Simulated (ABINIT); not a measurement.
# WO3 (P6/mmm): G0W0 with ABINIT, start to end, part 2 of 3

Wanted: ground state, empty states, screening and self-energy for WO3 (P6/mmm).

ABINIT 10.8.3; PBEsol and many-body steps on it, plane waves. Known limits of the many-body steps: not at the basis limit; no spin-orbit coupling; coarse k mesh.

So far. Step 2 (Ground state): The gap is indirect, with the least direct gap 0.88 eV higher.

### 3. Bands along the symmetry lines

Level of this step: DFT, PBEsol, plane waves, norm-conserving pseudopotentials (ABINIT).

The cheap functional maps the bands first; the places of the edges decide which points the dearer methods must see.

The input, run.abi:

```
acell 3*1.0 Angstrom
rprim 
  7.297999999989 0.000000000003 0.000000000000
  -3.648999999997 6.320253396808 0.000000000000
  0.000000000000 0.000000000000 3.899000000000
ntypat 2
znucl 74 8
natom 12
typat 1 1 1 2 2 2 2 2 2 2 2 2
xred 
  0.500000000000 0.000000000000 0.000000000000
  0.500000000000 0.500000000000 0.000000000000
  0.000000000000 0.500000000000 0.000000000000
  0.500000000000 0.000000000000 0.500000000000
  0.500000000000 0.500000000000 0.500000000000
  0.000000000000 0.500000000000 0.500000000000
  0.212000000000 0.424000000000 0.000000000000
  0.788000000000 0.212000000000 0.000000000000
  0.576000000000 0.788000000000 0.000000000000
  0.788000000000 0.576000000000 0.000000000000
  0.212000000000 0.788000000000 0.000000000000
  0.424000000000 0.212000000000 0.000000000000
pp_dirpath "pseudos"
pseudos "W.upf, O.upf"
ecut 36
iscf -2
irdden 1
kptopt 0
nkpt 39
kpt 
  0.00000000 0.00000000 0.00000000
  0.12500000 0.00000000 0.00000000
  0.25000000 0.00000000 0.00000000
  0.37500000 0.00000000 0.00000000
  0.50000000 0.00000000 0.00000000
  0.45833333 0.08333333 0.00000000
  0.41666666 0.16666666 0.00000000
  0.37500000 0.25000000 0.00000000
  0.33333333 0.33333333 0.00000000
  0.25000000 0.25000000 0.00000000
  0.16666666 0.16666666 0.00000000
  0.08333333 0.08333333 0.00000000
  0.00000000 0.00000000 0.00000000
  0.00000000 0.00000000 0.12500000
  0.00000000 0.00000000 0.25000000
  0.00000000 0.00000000 0.37500000
  0.00000000 0.00000000 0.50000000
  0.12500000 0.00000000 0.50000000
  0.25000000 0.00000000 0.50000000
  0.37500000 0.00000000 0.50000000
  0.50000000 0.00000000 0.50000000
  0.45833333 0.08333333 0.50000000
  0.41666666 0.16666666 0.50000000
  0.37500000 0.25000000 0.50000000
  0.33333333 0.33333333 0.50000000
  0.25000000 0.25000000 0.50000000
  0.16666666 0.16666666 0.50000000
  0.08333333 0.08333333 0.50000000
  0.00000000 0.00000000 0.50000000
  0.50000000 0.00000000 0.50000000
  0.50000000 0.00000000 0.37500000
  0.50000000 0.00000000 0.25000000
  0.50000000 0.00000000 0.12500000
  0.50000000 -0.00000000 0.00000000
  0.33333333 0.33333333 0.50000000
  0.33333333 0.33333333 0.37500000
  0.33333333 0.33333333 0.25000000
  0.33333333 0.33333333 0.12500000
  0.33333333 0.33333333 0.00000000
istwfk *1
nband 63
nbdbuf 10
tolwfr 1e-07
nstep 50
prtwf 0
prtvol 0
indata_prefix "in"
outdata_prefix "out"
tmpdata_prefix "tmp"
```

The run is started by

```bash
$ OMP_NUM_THREADS=1 mpirun -n 4 abinit run.abi > log
```

Numbers of over 12 decimals in the logs are rounded to 6 here.

What it wrote:

```text
.Version 10.8.3 of ABINIT. v10.8.2 released Aug 2026.

 Symmetries : space group P6/m m m (#191); Bravais hP (primitive hexag.)
[... echo of the input left out ...]
== DATASET  1 ==================================================================
-   mpi_nproc: 4, omp_nthreads: 1 (-1 if OMP is not activated)

--- !DatasetInfo
iteration_state: {dtset: 1, }
dimensions: {natom: 12, nkpt: 39, mband: 63, nsppol: 1, nspinor: 1, nspden: 1, mpw: 12584, }
cutoff_energies: {ecut:  36.0, pawecutdg:  -1.0, }
electrons: {nelect:   9.60000000E+01, charge:   0.00000000E+00, occopt:   1.00000000E+00, tsmear:   1.00000000E-02, }

 Real(R)+Recip(G) space primitive vectors, cartesian coordinates (Bohr,Bohr^-1):
 R(1)= 13.7912213  0.0000000  0.0000000  G(1)=  0.0725099  0.0418636  0.0000000
 R(2)= -6.8956106 11.9435480  0.0000000  G(2)=  0.0000000  0.0837272  0.0000000
 R(3)=  0.0000000  0.0000000  7.3680422  G(3)=  0.0000000  0.0000000  0.1357213
 Unit cell volume ucvol=  1.2136353E+03 bohr^3
 Angles (23,13,12)=  9.00000000E+01  9.00000000E+01  1.20000000E+02 degrees

 getcut: wavevector=  0.0000  0.0000  0.0000  ngfft=  80  80  40
         ecut(hartree)=     36.000   => boxcut(ratio)=   2.00998

--- Pseudopotential description ------------------------------------------------
- W Generated using ONCVPSP code by D. R. Hamann
- 74.00000  14.00000  180301                  znucl, zion, pspdat
12 -116133 3 -1 1396                          pspcod,pspxc,lmax,lloc,mmax
     nproj     2     2     2     2
  pspatm : epsatm=   11.51367016
         --- l  ekb(1:nproj) -->
             0   13.027742    1.852033
             1    9.109631    1.414397
             2    4.487527    0.514612
[...]
pspatm: atomic psp has been read  and splines computed

- O Generated using ONCVPSP code by D. R. Hamann
-  8.00000   6.00000  180301                  znucl, zion, pspdat
12 -116133 2 -1 936                           pspcod,pspxc,lmax,lloc,mmax
     nproj     2     2     1     0
  pspatm : epsatm=    6.22910120
         --- l  ekb(1:nproj) -->
[...]
2   -1.335834
 pspatm: atomic psp has been read  and splines computed

--------------------------------------------------------------------------------

================================================================================
 prteigrs : about to open file out_EIG
 Non-SCF case, kpt    1 (  0.00000  0.00000  0.00000), residuals and eigenvalues=
  8.45E-08  7.82E-08  8.33E-08  3.56E-08  3.92E-08  7.43E-08  7.29E-08  3.49E-08
  5.96E-08  4.96E-08  3.67E-08  6.63E-08  4.41E-08  4.26E-08  6.82E-08  5.22E-08
  8.45E-08  2.34E-08  7.60E-08  4.58E-08  8.58E-08  7.29E-08  7.30E-08  8.78E-08
[...]
1.99E-08  7.45E-08  9.51E-07  5.66E-07  9.85E-08  2.00E-05  4.53E-04
 -2.6464E+00 -2.6463E+00 -2.6463E+00 -1.3357E+00 -1.3352E+00 -1.3352E+00
[...]
--- !ResultsGS
iteration_state: {dtset: 1, }
comment   : Summary of ground state results
lattice_vectors:
- [ 13.7912213,   0.0000000,   0.0000000, ]
- [ -6.8956106,  11.9435480,   0.0000000, ]
- [  0.0000000,   0.0000000,   7.3680422, ]
lattice_lengths: [  13.79122,   13.79122,    7.36804, ]
lattice_angles: [ 90.000,  90.000, 120.000, ] # degrees, (23, 13, 12)
lattice_volume:   1.2136353E+03
convergence: {deltae:  0.000E+00, res2:  0.000E+00, residm:  9.980E-08, diffor:  0.000E+00, }
etotal    :  -3.76071786E+02
entropy   :   0.00000000E+00
fermie    :   1.03723736E-01
cartesian_stress_tensor: null
pressure_GPa: null
xred      :
- [  5.0000E-01,   1.0777E-29,   0.0000E+00,  W]
- [  5.0000E-01,   5.0000E-01,   0.0000E+00,  W]
- [  1.8096E-17,   5.0000E-01,   0.0000E+00,  W]
- [  5.0000E-01,   1.0777E-29,   5.0000E-01,  O]
- [  5.0000E-01,   5.0000E-01,   5.0000E-01,  O]
- [  1.8096E-17,   5.0000E-01,   5.0000E-01,  O]
[...]
- [  2.1200E-01,   7.8800E-01,   0.0000E+00,  O]
- [  4.2400E-01,   2.1200E-01,   0.0000E+00,  O]
cartesian_forces: null
force_length_stats: {min: null, max: null, mean: null, }

 Integrated electronic density in atomic spheres:
 ------------------------------------------------
 Atom  Sphere_radius  Integrated_density
[...]
================================================================================

 ----iterations are completed or convergence reached----

 Mean square residual over all n,k,spin=   58.363E-09; max=  99.804E-09
 reduced coordinates (array xred) for   12 atoms
[...]
0.212000000000      0.788000000000      0.000000000000
       0.424000000000      0.212000000000      0.000000000000

 cartesian coordinates (angstrom) at end:
    1      3.649000     1.5e-12     0.000000
    2      1.824500     3.160127     0.000000
    3     -1.824500     3.160127     0.000000
[...]
11     -1.328236     4.980360     0.000000
   12      2.320764     1.339894     0.000000
 length scales=  1.889726125908  1.889726125908  1.889726125908 bohr
              =  1.000000000000  1.000000000000  1.000000000000 angstroms
 prteigrs : about to open file out_EIG
 Eigenvalues (hartree) for nkpt=  39  k points:
 kpt#   1, nband= 63, wtk=  1.00000, kpt=  0.0000  0.0000  0.0000 (reduced coord)
[...]
kpt#   2, nband= 63, wtk=  1.00000, kpt=  0.1250  0.0000  0.0000 (reduced coord)
[...]
kpt#   3, nband= 63, wtk=  1.00000, kpt=  0.2500  0.0000  0.0000 (reduced coord)
[...]
kpt#  38, nband= 63, wtk=  1.00000, kpt=  0.3333  0.3333  0.1250 (reduced coord)
[...]
0.25066    0.34937    0.34938    0.36562    0.40606    0.42045    0.42331
 kpt#  39, nband= 63, wtk=  1.00000, kpt=  0.3333  0.3333  0.0000 (reduced coord)
[...]
0.04089    0.04841    0.05262    0.05613    0.05613    0.06396    0.06396    0.07857
   0.16682    0.16682    0.17422    0.19350    0.22671    0.22970    0.22970    0.25012
   0.25012    0.31749    0.31750    0.33184    0.40158    0.40824    0.41752

== END DATASET(S) ==============================================================
================================================================================

 -outvars: echo values of variables after computation  --------
            nband          63
             nkpt          39
          spgroup         191
 [... the other variables as echoed above ...]

 Calculation completed.
```

It took 3.6 min on 4 MPI ranks of Arm Neoverse V1, shared host; peak memory 0.84 GiB.

This step gave:

| Quantity | Value |
| --- | --- |
| gap | 0.5521 eV |
| k of the valence top | 0, 0, 0.5 |
| k of the conduction bottom | 0, 0, 0 |
| least direct gap | 1.431 eV |

The gap is 0.552 eV, as in the run before at this level.

The electronic bands at the labelled points (eV, zero at the top of the highest filled band):

```
    point  band 45  band 46  band 47  band 48  band 49  band 50  band 51  band 52
        Γ    -1.09    -0.92    -0.88    -0.88     0.55     0.67     0.67     2.40
  halfway    -1.17    -1.01    -1.00    -0.89     0.63     1.37     1.38     2.59
        M    -1.18    -0.91    -0.88    -0.82     0.63     2.54     2.61     2.62
  halfway    -1.21    -1.08    -0.95    -0.74     1.00     2.14     2.28     2.52
        K    -1.29    -1.08    -1.08    -0.68     1.72     1.72     1.92     2.44
  halfway    -1.23    -1.05    -1.02    -0.87     0.96     1.06     1.78     2.58
        Γ    -1.09    -0.92    -0.88    -0.88     0.55     0.67     0.67     2.40
  halfway    -1.32    -0.65    -0.58    -0.58     2.42     2.42     2.42     2.49
        A    -1.31    -0.07     0.00     0.00     2.43     2.43     3.76     3.81
  halfway    -1.18    -0.18    -0.11    -0.02     2.62     2.86     3.79     3.93
        L    -0.59    -0.54    -0.44    -0.03     2.66     3.54     3.80     4.16
  halfway    -0.69    -0.44    -0.33    -0.07     2.57     3.70     3.85     4.14
        H    -0.84    -0.31    -0.22    -0.22     2.50     4.00     4.00     4.01
  halfway    -1.04    -0.25    -0.08    -0.06     2.61     3.02     3.83     3.88
        A    -1.31    -0.07     0.00     0.00     2.43     2.43     3.76     3.81
jump to L    -0.59    -0.54    -0.44    -0.03     2.66     3.54     3.80     4.16
  halfway    -0.77    -0.67    -0.64    -0.63     2.47     2.64     3.27     3.37
        M    -1.18    -0.91    -0.88    -0.82     0.63     2.54     2.61     2.62
jump to H    -0.84    -0.31    -0.22    -0.22     2.50     4.00     4.00     4.01
  halfway    -0.71    -0.67    -0.62    -0.62     2.47     2.82     2.82     3.01
        K    -1.29    -1.08    -1.08    -0.68     1.72     1.72     1.92     2.44
```

### 4. Empty states on the mesh, 3×3×4 mesh, 456 bands

The sums over transitions need many empty states on a uniform mesh; this step solves for them.

The input, run.abi:

```
acell 3*1.0 Angstrom
rprim 
  7.297999999989 0.000000000003 0.000000000000
  -3.648999999997 6.320253396808 0.000000000000
  0.000000000000 0.000000000000 3.899000000000
ntypat 2
znucl 74 8
natom 12
typat 1 1 1 2 2 2 2 2 2 2 2 2
xred 
  0.500000000000 0.000000000000 0.000000000000
  0.500000000000 0.500000000000 0.000000000000
  0.000000000000 0.500000000000 0.000000000000
  0.500000000000 0.000000000000 0.500000000000
  0.500000000000 0.500000000000 0.500000000000
  0.000000000000 0.500000000000 0.500000000000
  0.212000000000 0.424000000000 0.000000000000
  0.788000000000 0.212000000000 0.000000000000
  0.576000000000 0.788000000000 0.000000000000
  0.788000000000 0.576000000000 0.000000000000
  0.212000000000 0.788000000000 0.000000000000
  0.424000000000 0.212000000000 0.000000000000
pp_dirpath "pseudos"
pseudos "W.upf, O.upf"
ecut 36
ngkpt 3 3 4
nshiftk 1
shiftk 0 0 0
kptopt 1
chksymbreak 0
iscf -2
irdden 1
istwfk *1
nband 456
nbdbuf 40
tolwfr 1e-09
nstep 60
prtvol 0
indata_prefix "in"
outdata_prefix "out"
tmpdata_prefix "tmp"
```

What it wrote:

```text
.Version 10.8.3 of ABINIT. v10.8.2 released Aug 2026.

 Symmetries : space group P6/m m m (#191); Bravais hP (primitive hexag.)
[... echo of the input left out ...]
== DATASET  1 ==================================================================
-   mpi_nproc: 4, omp_nthreads: 1 (-1 if OMP is not activated)

--- !DatasetInfo
iteration_state: {dtset: 1, }
dimensions: {natom: 12, nkpt: 9, mband: 456, nsppol: 1, nspinor: 1, nspden: 1, mpw: 12560, }
cutoff_energies: {ecut:  36.0, pawecutdg:  -1.0, }
electrons: {nelect:   9.60000000E+01, charge:   0.00000000E+00, occopt:   1.00000000E+00, tsmear:   1.00000000E-02, }

 Real(R)+Recip(G) space primitive vectors, cartesian coordinates (Bohr,Bohr^-1):
 R(1)= 13.7912213  0.0000000  0.0000000  G(1)=  0.0725099  0.0418636  0.0000000
 R(2)= -6.8956106 11.9435480  0.0000000  G(2)=  0.0000000  0.0837272  0.0000000
 R(3)=  0.0000000  0.0000000  7.3680422  G(3)=  0.0000000  0.0000000  0.1357213
 Unit cell volume ucvol=  1.2136353E+03 bohr^3
 Angles (23,13,12)=  9.00000000E+01  9.00000000E+01  1.20000000E+02 degrees

 getcut: wavevector=  0.0000  0.0000  0.0000  ngfft=  80  80  40
         ecut(hartree)=     36.000   => boxcut(ratio)=   2.00998

--- Pseudopotential description ------------------------------------------------
- W Generated using ONCVPSP code by D. R. Hamann
- 74.00000  14.00000  180301                  znucl, zion, pspdat
12 -116133 3 -1 1396                          pspcod,pspxc,lmax,lloc,mmax
     nproj     2     2     2     2
  pspatm : epsatm=   11.51367016
         --- l  ekb(1:nproj) -->
             0   13.027742    1.852033
             1    9.109631    1.414397
             2    4.487527    0.514612
[...]
pspatm: atomic psp has been read  and splines computed

- O Generated using ONCVPSP code by D. R. Hamann
-  8.00000   6.00000  180301                  znucl, zion, pspdat
12 -116133 2 -1 936                           pspcod,pspxc,lmax,lloc,mmax
     nproj     2     2     1     0
  pspatm : epsatm=    6.22910120
         --- l  ekb(1:nproj) -->
[...]
2   -1.335834
 pspatm: atomic psp has been read  and splines computed

--------------------------------------------------------------------------------

================================================================================
 prteigrs : about to open file out_EIG
 Non-SCF case, kpt    1 (  0.00000  0.00000  0.00000), residuals and eigenvalues=
  2.57E-10  6.11E-10  7.72E-10  9.49E-10  8.62E-10  9.84E-10  9.71E-10  9.48E-10
  9.76E-10  2.36E-10  5.04E-10  5.56E-10  1.04E-10  1.15E-10  1.22E-10  1.51E-10
  1.39E-10  1.83E-10  1.15E-10  1.31E-10  1.21E-10  2.43E-10  7.01E-10  5.59E-10
[...]
-2.6464E+00 -2.6463E+00 -2.6463E+00 -1.3357E+00 -1.3352E+00 -1.3352E+00
 -1.3322E+00 -1.3307E+00 -1.3307E+00 -1.3281E+00 -1.3278E+00 -1.3278E+00
 -5.7665E-01 -5.5710E-01 -5.5710E-01 -5.2974E-01 -5.2974E-01 -5.2911E-01
[...]
3.5559E+00  3.5573E+00  3.5657E+00  3.5659E+00  3.5742E+00  3.5751E+00
  3.5839E+00  3.5950E+00  3.6033E+00  3.6072E+00  3.6147E+00  3.6258E+00
 prteigrs : prtvol=0 or 1, do not print more k-points.

--- !ResultsGS
iteration_state: {dtset: 1, }
comment   : Summary of ground state results
lattice_vectors:
- [ 13.7912213,   0.0000000,   0.0000000, ]
- [ -6.8956106,  11.9435480,   0.0000000, ]
- [  0.0000000,   0.0000000,   7.3680422, ]
lattice_lengths: [  13.79122,   13.79122,    7.36804, ]
lattice_angles: [ 90.000,  90.000, 120.000, ] # degrees, (23, 13, 12)
lattice_volume:   1.2136353E+03
convergence: {deltae:  0.000E+00, res2:  0.000E+00, residm:  9.981E-10, diffor:  0.000E+00, }
etotal    :  -3.76071786E+02
entropy   :   0.00000000E+00
fermie    :   1.03723736E-01
cartesian_stress_tensor: null
pressure_GPa: null
xred      :
- [  5.0000E-01,   1.0777E-29,   0.0000E+00,  W]
- [  5.0000E-01,   5.0000E-01,   0.0000E+00,  W]
- [  1.8096E-17,   5.0000E-01,   0.0000E+00,  W]
- [  5.0000E-01,   1.0777E-29,   5.0000E-01,  O]
- [  5.0000E-01,   5.0000E-01,   5.0000E-01,  O]
- [  1.8096E-17,   5.0000E-01,   5.0000E-01,  O]
[...]
- [  2.1200E-01,   7.8800E-01,   0.0000E+00,  O]
- [  4.2400E-01,   2.1200E-01,   0.0000E+00,  O]
cartesian_forces: null
force_length_stats: {min: null, max: null, mean: null, }

 Integrated electronic density in atomic spheres:
 ------------------------------------------------
 Atom  Sphere_radius  Integrated_density
[...]
================================================================================

 ----iterations are completed or convergence reached----

 Mean square residual over all n,k,spin=   48.000E-11; max=  99.813E-11
 reduced coordinates (array xred) for   12 atoms
[...]
0.212000000000      0.788000000000      0.000000000000
       0.424000000000      0.212000000000      0.000000000000

 cartesian coordinates (angstrom) at end:
    1      3.649000     1.5e-12     0.000000
    2      1.824500     3.160127     0.000000
    3     -1.824500     3.160127     0.000000
[...]
11     -1.328236     4.980360     0.000000
   12      2.320764     1.339894     0.000000
 length scales=  1.889726125908  1.889726125908  1.889726125908 bohr
              =  1.000000000000  1.000000000000  1.000000000000 angstroms
 prteigrs : about to open file out_EIG
 Eigenvalues (hartree) for nkpt=   9  k points:
 kpt#   1, nband=456, wtk=  0.02778, kpt=  0.0000  0.0000  0.0000 (reduced coord)
[...]
3.52373    3.52373    3.52375    3.53905    3.55590    3.55727    3.56575    3.56591
   3.57425    3.57510    3.58388    3.59504    3.60334    3.60724    3.61469    3.62580
 prteigrs : prtvol=0 or 1, do not print more k-points.

== END DATASET(S) ==============================================================
================================================================================

 -outvars: echo values of variables after computation  --------
            nband         456
             nkpt           9
          spgroup         191
 [... the other variables as echoed above ...]

 Calculation completed.
```

It took 29 min on 4 MPI ranks; peak memory 1.3 GiB.

Numbers from this step:

```yaml
gap: 0.5521 eV
k_of_the_valence_top: 0, 0, 0.5
k_of_the_conduction_bottom: 0, 0, 0
least_direct_gap: 1.431 eV
k_points_computed: 9
lowest_point_of_the_top_converged_band_above_the_valence_top: 87.8272 eV
```

On this mesh the gap is 0.552 eV.

[end of part 2 of 3]

[Paths, hosts, dates, memory and timing lines, banners, echoed tables and standing remarks are left out of the program output.]

[Logs are printed without paths, hosts, clocks, repeated set-up lines and the standing remarks that a program may print on its own settings, such as how far it seeks lower states.]

[Runs of the session that timed out or met a known fault of the program may be left out.]

[Hosts, paths, dates, database ids (printed as entryN), source tags and the programs' standing remarks are cut or masked in the printed files.]

[G0W0 gaps are taken among the corrected bands and points alone; a level outside them can change the order at an edge.]

[Where the unnamed code stands beside ABINIT at settings called matched, ABINIT's density can come from a denser mesh and the files from another edition; pairs whose starting gaps differed by over 0.03 eV were left out, so agreement reads better than it is.]
